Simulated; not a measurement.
# Direct or indirect: InBiTe3 sheet (P3m1)

```xyz
5
Lattice="4.3671 0.0000 0.0000 2.1836 3.7821 0.0000 0.0000 0.0000 38.2153" Properties=species:S:1:pos:R:3 pbc="T T T"
Bi    2.1836    1.2607    9.4802
Te    0.0000    0.0000   11.5715
Te    4.3671    2.5214    7.7323
Te    2.1836    1.2607   15.0013
In    4.3671    2.5214   13.5375
```

Method: PBE, independent particles, without spin-orbit coupling, line width 0.1 eV (Gaussian). The band structure gives a fundamental gap of 0.56 eV. The spectrum of vertical transitions near the edge:

| E (eV) | absorbance (%), E ∥ xy |
| --- | --- |
| 0.12 | 0.00 |
| 0.24 | 0.00 |
| 0.36 | 0.00 |
| 0.48 | 0.00 |
| 0.60 | 0.00 |
| 0.72 | 0.00 |
| 0.84 | 0.10 |
| 0.96 | 1.00 |
| 1.08 | 1.75 |
| 1.20 | 2.38 |
| 1.32 | 11.19 |
| 1.44 | 22.96 |
| 1.56 | 21.33 |
| 1.68 | 15.86 |
| 1.80 | 15.73 |
| 1.92 | 17.69 |
| 2.04 | 20.29 |
| 2.16 | 24.87 |

**Question.** Is the gap direct or indirect, and about where do vertical transitions set in?

**Answer.** Indirect, by the band path, whose least direct gap is 0.96 eV. The curves fit this: they stay near zero above 0.56 eV and rise only from about 1.0 eV, though a forbidden direct transition would look alike. Lines are broadened by 0.1 eV, which spreads the edge, and phonons, which would give weak absorption from the fundamental gap up, are left out.

Note: cells built here by substitution need not match a known phase.

Wall times of the underlying runs (PBE, InBiTe3, 5 atoms, k-mesh 7×7×1, cutoff 420 eV), all on 4 threads of AMD EPYC 7R43 (Zen 3), shared host:

| run | dense mesh | wall time |
| --- | --- | --- |
| cell relaxation | – | 27 s |
| SCF and bands | – | 25 s |
| SCF and optical response | 12×12×1 | 3.4 min |

[Logs are printed without paths, hosts, clocks, repeated set-up lines and the standing remarks that a program may print on its own settings, such as how far it seeks lower states.]
